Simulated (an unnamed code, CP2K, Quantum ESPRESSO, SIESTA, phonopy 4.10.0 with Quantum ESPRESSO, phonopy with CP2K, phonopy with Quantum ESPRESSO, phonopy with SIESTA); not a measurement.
## SnSe (Fm-3m): modes at Γ in several programs

Wanted: relaxed cell and Γ modes of SnSe (Fm-3m), from more than one program.

Program: Quantum ESPRESSO 7.5. Level of theory: DFT LDA, plane waves, GBRV ultrasoft pseudopotentials (first level). Results are calculated unless marked as measured.

### Step 1. Set-up

Symmetry: Fm-3m, No. 225, cubic system. The conventional cell has a = 6.020 Å, b = 6.020 Å, c = 6.020 Å, α = 90.00°, β = 90.00°, γ = 90.00°. Sn has 6 Se at 3.01 Å nearest. Se has 6 Sn at 3.01 Å nearest. Farther neighbours and most contacts between anions are not listed.

As a file:

```cif
data_structure
_symmetry_space_group_name_H-M 'Fm-3m'
_symmetry_Int_Tables_number 225
_cell_length_a 6.0200
_cell_length_b 6.0200
_cell_length_c 6.0200
_cell_angle_alpha 90.000
_cell_angle_beta 90.000
_cell_angle_gamma 90.000
_cell_volume 218.17
loop_
_atom_site_label
_atom_site_type_symbol
_atom_site_symmetry_multiplicity
_atom_site_Wyckoff_symbol
_atom_site_fract_x
_atom_site_fract_y
_atom_site_fract_z
_atom_site_occupancy
Sn1 Sn 4 a 0.00000 0.00000 0.00000 1
Se1 Se 4 b 0.00000 0.50000 0.00000 1
```

### Step 2. A first look

A cheap run with smearing and empty bands tells whether the crystal has a gap, which sets the smearing width and the k meshes later on.

This step: DFT LDA, scalar-relativistic, plane waves, PAW; PAW set soft_1 (unnamed code).

Contents of input.yaml:

```yaml
crystal:
  lattice:
    - [-3.01, 0.0, 3.01]
    - [0.0, 3.01, 3.01]
    - [-3.01, 3.01, 0.0]
  atoms:
    - { symbol: Sn, position: [0.0, 0.0, 0.0] }
    - { symbol: Se, position: [0.5, 0.5, 0.5] }
kpoints:
  mp_grid: { grid: [6, 6, 6] }
hamiltonian:
  xc: lda
  pseudopotentials: { kind: paw, paw: { folder: soft_1 }, xc_functional: pbe }
scf:
  occupations: { method: gaussian, width: 0.1 }
output:
  forces: true
  stress: true
  eigenvalues: true
```

Run with:

```bash
$ dft run input.yaml --threads 4 --pin off --max-ram 9216MiB --backend cpu --events-out ev --progress --plain --runs-dir out
```

Numbers of over 12 decimals in the logs are rounded to 6 here.

What it wrote:

```text
Engine: dft, aarch64-unknown-linux-gnu
Pseudopotentials: kind: paw
Pseudopotential: Sn, paw, valence charge 14, recommended cutoff 420 eV (normal), soft_1/Sn.paw
Pseudopotential: Se, paw, valence charge 16, recommended cutoff 420 eV (normal), soft_1/Se.paw
Functional definition: SPW92
  exchange = slater_x
  correlation = pw_c
Crystal: 2 atoms, lattice volume = 54.542 Å³
Basis set: ecut = 420 eV, 1067 PW (Γ)
Bands: 19, of which v1, the nominal top of the filled ones, is band 15 counted from 1 (14 counted from 0)
Symmetry: 48 space group operations
Space group: Fm-3m (ITA 225), of the structure as read, at distance tolerance 3.8e-5 Å
k-points: 16 of 216
Non-local potential: Sn, projectors of the file, l = 0: 2, l = 1: 2, l = 2: 2, l = 3: 1
Non-local potential: Se, projectors of the file, l = 0: 2, l = 1: 2, l = 2: 3, l = 3: 1
[...]
E_ewald      = -3062.385987
  E_core_change = 2.642251  (= ΣΔE_core)
  E_smearing   = -0.000000  (= −TS)
  E_closure    = 0.000000  (closes the sum)
  Σ components = -11263.706089   (vs F -11263.706089, Δ=0.00e0)
--- Forces (eV/Å), atoms counted from 1 ---
  atom   1  Sn     0.00000000     0.00000000    -0.00000000
  atom   2  Se     0.00000000    -0.00000000     0.00000000
  max |Σ_I F_I| component: 6.25e-30 eV/Å
--- Stress (GPa, compression-positive) ---
       -3.681464      -0.000000       0.000000
        0.000000      -3.681464       0.000000
        0.000000       0.000000      -3.681464
  P = ⅓ Tr σ = -3.6815 GPa (-36.815 kbar)
--- Band table (eV; the first three rows and the last of 16) ---
  k-point 0: bands = [... 11 lower, 3.3445, 6.4093, 6.4093, 6.4093, 12.7963, 12.7963, 12.7963, 14.4654]
  k-point 1: bands = [... 11 lower, 2.4669, 6.4474, 6.4474, 7.0708, 11.4916, 11.7101, 11.7101, 14.4262]
  k-point 2: bands = [... 11 lower, 1.1013, 6.5705, 6.5705, 7.9431, 9.9180, 10.3380, 10.3380, 15.2789]
  k-point 15: bands = [... 11 lower, 1.7359, 3.4729, 4.3614, 6.8038, 11.1380, 12.5570, 13.8784, 14.6005]
[key lines of the parts left out:]
SCF converged after 7 iterations
Free energy (F): -11263.706089 eV
Fermi energy:    8.780400 eV
```

It took 0.53 s on 4 threads of Arm Neoverse V1, shared host; peak memory 0.3 GiB; 1.5 s of CPU time.

Worked out from the results:

| Property | Result |
| --- | --- |
| pressure | -3.681 GPa |
| volume per atom | 27.27 Å³ |
| gap on the k-mesh | 0.6031 eV |

A gap of 0.60 eV opens on this mesh, so the crystal is taken as an insulator; the start stands at -3.7 GPa.

### Step 3. Relaxing the cell, Quantum ESPRESSO LDA

A level has its own equilibrium cell, which is sought here; levels that aren't relaxed below take the first one's cell. Plane waves with GBRV ultrasoft potentials: the basis doesn't move with the atoms and converges with the cutoff.

This step: DFT LDA, plane waves, GBRV ultrasoft pseudopotentials (Quantum ESPRESSO 7.5).

Contents of relax.py:

```python
import os
import numpy as np
from ase.io import read, write
from ase.calculators.espresso import Espresso, EspressoProfile
from ase.constraints import FixSymmetry
from ase.optimize import BFGS
from ase.filters import FrechetCellFilter

def calculator(label):
    return Espresso(profile=EspressoProfile(command='mpirun -n 4 pw.x -nk 4', pseudo_dir=os.path.abspath('pseudo')), directory=label,
                    pseudopotentials={'Sn': 'Sn.upf', 'Se': 'Se.upf'}, kpts=(8, 8, 8),
                    input_data=dict(ecutwfc=54.0, ecutrho=324.0, occupations='smearing', smearing='gaussian', degauss=0.002, conv_thr=1e-10,
                                    mixing_beta=0.7, electron_maxstep=200, tprnfor=True, tstress=True))

atoms = read('POSCAR')
atoms.set_constraint(FixSymmetry(atoms, symprec=1e-3))
atoms.calc = calculator('relax')
opt = BFGS(FrechetCellFilter(atoms), trajectory='relax.traj')
if not opt.run(fmax=0.002, steps=80):
    raise RuntimeError('relaxation not converged')
print('cell', atoms.cell.cellpar().round(4), 'volume per atom', round(atoms.get_volume() / len(atoms), 4))
```

Contents of POSCAR:

```
Sn Se
 1.0000000000000000
    -3.0099999999999998    0.0000000000000000    3.0099999999999998
     0.0000000000000000    3.0099999999999998    3.0099999999999998
    -3.0099999999999998    3.0099999999999998    0.0000000000000000
 Sn  Se 
   1   1
Direct
 -0.0000000000000000  0.0000000000000000 -0.0000000000000000
  0.5000000000000000  0.5000000000000000  0.5000000000000000
```

Run with:

```bash
$ python relax.py
```

What it wrote:

```text
[clock times left out]
Step          Energy          fmax
BFGS:    0    -2750.410100        0.703120
BFGS:    1    -2750.425489        0.577693
BFGS:    2    -2750.444095        0.071978
BFGS:    3    -2750.446604        0.005310
BFGS:    4    -2750.446327        0.000556
cell [ 4.1485  4.1485  4.1485 60.     60.     60.    ] volume per atom 25.2422
```

The steps of the relaxation:

```csv
step,energy less that of the first step (eV),volume (Å³)
1,0.0000,54.54
2,-0.0154,53.73
3,-0.0340,50.12
4,-0.0365,50.51
5,-0.0362,50.48
```

```csv
"conventional cell, symmetrised",before,after,change
a (Å),6.020,5.867,-2.5 %
b (Å),6.020,5.867,-2.5 %
c (Å),6.020,5.867,-2.5 %
volume (Å³/atom),27.27,25.24,-7.4 %
```

Final coordinates:

```cif
data_structure
_symmetry_space_group_name_H-M 'P 1'
_symmetry_Int_Tables_number 1
_cell_length_a 4.1485
_cell_length_b 4.1485
_cell_length_c 4.1485
_cell_angle_alpha 60.000
_cell_angle_beta 60.000
_cell_angle_gamma 60.000
_cell_volume 50.48
loop_
_atom_site_label
_atom_site_type_symbol
_atom_site_fract_x
_atom_site_fract_y
_atom_site_fract_z
_atom_site_occupancy
Sn1 Sn 0.00000 0.00000 0.00000 1
Se2 Se 0.50000 0.50000 0.50000 1
```

Worked out from the results:

* volume per atom: 25.24 Å³

The cutoff is raised for this step, since the stress converges more slowly than the forces and a low one would shrink the cell.

### Step 4. Displaced cells, Quantum ESPRESSO LDA (own cell)

At the zone centre all cells move alike, so single atoms of the unit cell are moved, by 0.02 Å along the few directions that symmetry leaves unlike.

Contents of forces.py:

```python
import os
import numpy as np
from ase.io import read, write
from ase.calculators.espresso import Espresso, EspressoProfile
from glob import glob

def calculator(label):
    return Espresso(profile=EspressoProfile(command='mpirun -n 4 pw.x -nk 4', pseudo_dir=os.path.abspath('pseudo')), directory=label,
                    pseudopotentials={'Sn': 'Sn.upf', 'Se': 'Se.upf'}, kpts=(8, 8, 8),
                    input_data=dict(ecutwfc=40.0, ecutrho=240.0, occupations='smearing', smearing='gaussian', degauss=0.002, conv_thr=1e-10,
                                    mixing_beta=0.7, electron_maxstep=200, tprnfor=True, tstress=False))

forces = []
for name in sorted(glob('POSCAR-*')):
    atoms = read(name, format='vasp')
    atoms.calc = calculator(name.replace('POSCAR', 'disp'))
    forces.append(atoms.get_forces())
    print(name, 'energy', round(atoms.get_potential_energy(), 6), 'eV  largest force', round(float(abs(forces[-1]).max()), 5), 'eV/A', flush=True)
np.save('forces.npy', np.array(forces))
```

Contents of POSCAR:

```
Sn Se
 1.0000000000000000
    -2.9334310999999991    0.0000000000000000    2.9334310999999982
     0.0000000000000000    2.9334310999999986    2.9334310999999986
    -2.9334310999999991    2.9334310999999982    0.0000000000000000
 Sn  Se 
   1   1
Direct
 -0.0000000000000000  0.0000000000000000 -0.0000000000000000
  0.4999999999999999  0.4999999999999999  0.5000000000000000
```

Contents of displace.py:

```python
import phonopy
from phonopy.interface.calculator import read_crystal_structure, write_supercells_with_displacements

cell, info = read_crystal_structure('POSCAR', interface_mode='vasp')
ph = phonopy.Phonopy(cell, supercell_matrix=[1, 1, 1], primitive_matrix='P')
ph.generate_displacements(distance=0.02)
write_supercells_with_displacements('vasp', ph.supercell, ph.supercells_with_displacements)
ph.save('phonopy_disp.yaml')
print(len(ph.supercells_with_displacements), 'displaced supercells of', len(ph.supercell), 'atoms')
```

Run with:

```bash
$ python displace.py
$ python forces.py
```

What it wrote:

```text
POSCAR-001 energy -2750.320687 eV  largest force 0.00808 eV/A
POSCAR-002 energy -2750.320667 eV  largest force 0.00811 eV/A
```

The largest force component is 0.0081 eV/Å. The forces are taken at 40 Ry, well under the cutoff of the relaxation, so they carry a larger basis error.

### Step 5. Force constants by phonopy, Quantum ESPRESSO LDA (own cell)

Forces over shifts give the constants, symmetry fills in the rest, and the drift of the forces is removed so that the acoustic modes vanish at Γ.

Contents of phonons.py:

```python
import numpy as np
import phonopy

ph = phonopy.load('phonopy_disp.yaml', produce_fc=False, is_nac=False)
f = np.load('forces.npy')
ph.forces = f - f.mean(axis=1, keepdims=True)
ph.produce_force_constants()
ph.symmetrize_force_constants()
ph.run_qpoints([[0, 0, 0]])
print('THz', np.round(ph.qpoints.frequencies[0], 3))
ph.set_irreps([0, 0, 0], degeneracy_tolerance=0.05)
ph.show_irreps()
```

Run with:

```bash
$ python phonons.py
```

What it wrote:

```text
THz [0.    0.    0.    1.717 1.717 1.717]

-------------------------------
  Irreducible representations
-------------------------------
q-point: [0. 0. 0.]
Point group: m-3m
Point group at q-point: m-3m

Original rotation matrices:

     1         2         3         4         5         6
 --------  --------  --------  --------  --------  --------
  1  0  0  -1  0  0   1  1  1  -1 -1 -1   0  1  0   0 -1  0
  0  1  0   0 -1  0   0  0 -1   0  0  1   1  0  0  -1  0  0
  0  0  1   0  0 -1  -1  0  0   1  0  0  -1 -1 -1   1  1  1

     7         8         9        10        11        12
 --------  --------  --------  --------  --------  --------
  0  0 -1   0  0  1   0  0  1   0  0 -1  -1  0  0   1  0  0
  1  1  1  -1 -1 -1  -1 -1 -1   1  1  1   0 -1  0   0  1  0
  0 -1  0   0  1  0   1  0  0  -1  0  0   1  1  1  -1 -1 -1

    13        14        15        16        17        18
 --------  --------  --------  --------  --------  --------
 -1 -1 -1   1  1  1   0 -1  0   0  1  0   0  0  1   0  0 -1
  0  0  1   0  0 -1  -1  0  0   1  0  0   0  1  0   0 -1  0
  0  1  0   0 -1  0   0  0 -1   0  0  1  -1 -1 -1   1  1  1

    19        20        21        22        23        24
 --------  --------  --------  --------  --------  --------
 -1  0  0   1  0  0  -1 -1 -1   1  1  1   0 -1  0   0  1  0
  0  0 -1   0  0  1   1  0  0  -1  0  0   1  1  1  -1 -1 -1
  0 -1  0   0  1  0   0  0  1   0  0 -1  -1  0  0   1  0  0

    25        26        27        28        29        30
 --------  --------  --------  --------  --------  --------
  1  0  0  -1  0  0   1  1  1  -1 -1 -1   0  1  0   0 -1  0
 -1 -1 -1   1  1  1   0 -1  0   0  1  0   0  0  1   0  0 -1
  0  1  0   0 -1  0   0  0 -1   0  0  1   1  0  0  -1  0  0

    31        32        33        34        35        36
 --------  --------  --------  --------  --------  --------
  0  0 -1   0  0  1  -1 -1 -1   1  1  1   0 -1  0   0  1  0
[...]
37        38        39        40        41        42
 --------  --------  --------  --------  --------  --------
[...]
43        44        45        46        47        48
 --------  --------  --------  --------  --------  --------
[...]
Transformation matrix:

-0.500  0.000 -0.500
 0.000  0.500  0.500
 0.500  0.500  0.000

Rotation matrices after transformation matrix:

     E         i        C4        S4       C4^2       sgh
 --------  --------  --------  --------  --------  --------
[...]
C4        S4       C4^2       sgh       C2        sgd
 --------  --------  --------  --------  --------  --------
[...]
C4^2       sgh       C2        sgd       C3        S6
 --------  --------  --------  --------  --------  --------
[...]
C2        sgd       C3        S6        C4        S4
 --------  --------  --------  --------  --------  --------
[...]
C3        S6        C2        sgd       C3        S6
 --------  --------  --------  --------  --------  --------
[...]
C4        S4        C3        S6        C4        S4
 --------  --------  --------  --------  --------  --------
[...]
0  1  0   0 -1  0   0  0  1   0  0 -1   0  0  1   0  0 -1
  1  0  0  -1  0  0   1  0  0  -1  0  0   0 -1  0   0  1  0

    C3        S6        C2        sgd       C3        S6
 --------  --------  --------  --------  --------  --------
  0 -1  0   0  1  0  -1  0  0   1  0  0   0 -1  0   0  1  0
  0  0  1   0  0 -1   0  0  1   0  0 -1   0  0 -1   0  0  1
 -1  0  0   1  0  0   0  1  0   0 -1  0   1  0  0  -1  0  0

    C2        sgd       C3        S6        C4        S4
 --------  --------  --------  --------  --------  --------
 -1  0  0   1  0  0   0  1  0   0 -1  0   1  0  0  -1  0  0
  0  0 -1   0  0  1   0  0 -1   0  0  1   0  0 -1   0  0  1
  0 -1  0   0  1  0  -1  0  0   1  0  0   0  1  0   0 -1  0

Character table:

  1 (  -0.000): T1u
    ( 3,   0.0) ( 3, 180.0) ( 1,   0.0) ( 1, 180.0) ( 1, 180.0) ( 1,   0.0)
    ( 1,   0.0) ( 1, 180.0) ( 1, 180.0) ( 1,   0.0) ( 1, 180.0) ( 1,   0.0)
    ( 1, 180.0) ( 1,   0.0) ( 1, 180.0) ( 1,   0.0) ( 0,   0.0) ( 0,   0.0)
    ( 1, 180.0) ( 1,   0.0) ( 0,   0.0) ( 0,   0.0) ( 1,   0.0) ( 1, 180.0)
    ( 0,   0.0) ( 0,   0.0) ( 1, 180.0) ( 1,   0.0) ( 0,   0.0) ( 0,   0.0)
    ( 1,   0.0) ( 1, 180.0) ( 0,   0.0) ( 0,   0.0) ( 1,   0.0) ( 1, 180.0)
    ( 0,   0.0) ( 0,   0.0) ( 1, 180.0) ( 1,   0.0) ( 0,   0.0) ( 0,   0.0)
    ( 1, 180.0) ( 1,   0.0) ( 0,   0.0) ( 0,   0.0) ( 1,   0.0) ( 1, 180.0)

  4 (   1.717): T1u
    ( 3,   0.0) ( 3, 180.0) ( 1,   0.0) ( 1, 180.0) ( 1, 180.0) ( 1,   0.0)
    ( 1,   0.0) ( 1, 180.0) ( 1, 180.0) ( 1,   0.0) ( 1, 180.0) ( 1,   0.0)
    ( 1, 180.0) ( 1,   0.0) ( 1, 180.0) ( 1,   0.0) ( 0,   0.0) ( 0,   0.0)
    ( 1, 180.0) ( 1,   0.0) ( 0,   0.0) ( 0,   0.0) ( 1,   0.0) ( 1, 180.0)
    ( 0,   0.0) ( 0,   0.0) ( 1, 180.0) ( 1,   0.0) ( 0,   0.0) ( 0,   0.0)
    ( 1,   0.0) ( 1, 180.0) ( 0,   0.0) ( 0,   0.0) ( 1,   0.0) ( 1, 180.0)
    ( 0,   0.0) ( 0,   0.0) ( 1, 180.0) ( 1,   0.0) ( 0,   0.0) ( 0,   0.0)
    ( 1, 180.0) ( 1,   0.0) ( 0,   0.0) ( 0,   0.0) ( 1,   0.0) ( 1, 180.0)
```

Worked out from the results:

| Property | Result |
| --- | --- |
| highest optical zone-centre mode (no LO-TO term) | 57.29 cm⁻¹ |
| lowest optical zone-centre mode | 57.29 cm⁻¹ |

No LO-TO term; unit eigenvectors of the mass-weighted matrix. Modes at Γ, with each element's share of the kinetic energy:

```csv
mode,frequency (cm⁻¹),symmetry,Sn %,Se %
1,0.0,T1u,60,40
2,0.0,T1u,60,40
3,0.0,T1u,60,40
4,57.3,T1u,40,60
5,57.3,T1u,40,60
6,57.3,T1u,40,60
```

Displacements in mode 6 (57.3 cm⁻¹), the largest set to 1:
```
Sn1  0.00  0.00 -0.67
Se2  0.00  0.00  1.00
```

The lowest optical mode at Γ lies at 57 cm⁻¹.

### Step 6. Forces on displaced atoms, SIESTA LDA DZP

Strictly confined atomic orbitals (DZP) keep the basis small; forces then carry an error of the basis and a ripple from the real-space grid.

This step: DFT LDA, numerical atomic orbitals (DZP), PseudoDojo norm-conserving pseudopotentials converted to PSML (SIESTA 5.4.2).

Contents of forces.py:

```python
import os
import numpy as np
from ase.io import read, write
from ase.units import Rydberg
from ase.calculators.siesta import Siesta
from ase.calculators.siesta.parameters import Species
from glob import glob

def calculator(label):
    return Siesta(label='siesta', directory=label, command='mpirun -n 4 siesta < PREFIX.fdf > PREFIX.out', xc='PW92', basis_set='DZP',
                  energy_shift=0.005 * Rydberg, mesh_cutoff=800 * Rydberg, spin='non-polarized', pseudo_path=os.path.abspath('pseudo'), symlink_pseudos=True,
                  species=[Species(symbol=e, basis_set='DZP', pseudopotential=e + '.psml') for e in ['Sn', 'Se']],
                  fdf_arguments={'kgrid.MonkhorstPack': ['8 0 0 0.0', '0 8 0 0.0', '0 0 8 0.0'], 'SCF.DM.Tolerance': 1e-6, 'MaxSCFIterations': 200, 'SCF.MustConverge': True,
                                 'ElectronicTemperature': '0.01 eV', 'SCF.Mixer.Weight': 0.2, 'SCF.Mixer.History': 8, 'Diag.ParallelOverK': True,
                                 'Grid.CellSampling': ['0.5 0.5 0.0', '0.5 0.0 0.5', '0.0 0.5 0.5']})

forces = []
for name in sorted(glob('POSCAR-*')):
    atoms = read(name, format='vasp')
    atoms.calc = calculator(name.replace('POSCAR', 'disp'))
    forces.append(atoms.get_forces())
    print(name, 'energy', round(atoms.get_potential_energy(), 6), 'eV  largest force', round(float(abs(forces[-1]).max()), 5), 'eV/A', flush=True)
np.save('forces.npy', np.array(forces))
```

POSCAR is that of step 4.

displace.py is that of step 4.

Run with:

```bash
$ python displace.py
$ python forces.py
```

What it wrote:

```text
POSCAR-001 energy -5435.3169 eV  largest force 0.0289 eV/A
POSCAR-002 energy -5435.316908 eV  largest force 0.02899 eV/A
```

Numbers from this step:

```yaml
net_force_left_over_by_displaced_cell: 1.50e-4, 2.00e-4 eV/Å
```

The largest force component is 0.029 eV/Å.

(Part 1 of 2 ends here.)

[Host names and launcher messages were left out of these logs when they were recorded.]

[Logs are printed without paths, hosts, clocks, repeated set-up lines and the standing remarks that a program may print on its own settings, such as how far it seeks lower states.]

[Hosts, paths, dates, database ids (printed as entryN), source tags and the programs' standing remarks are cut or masked in the printed files.]
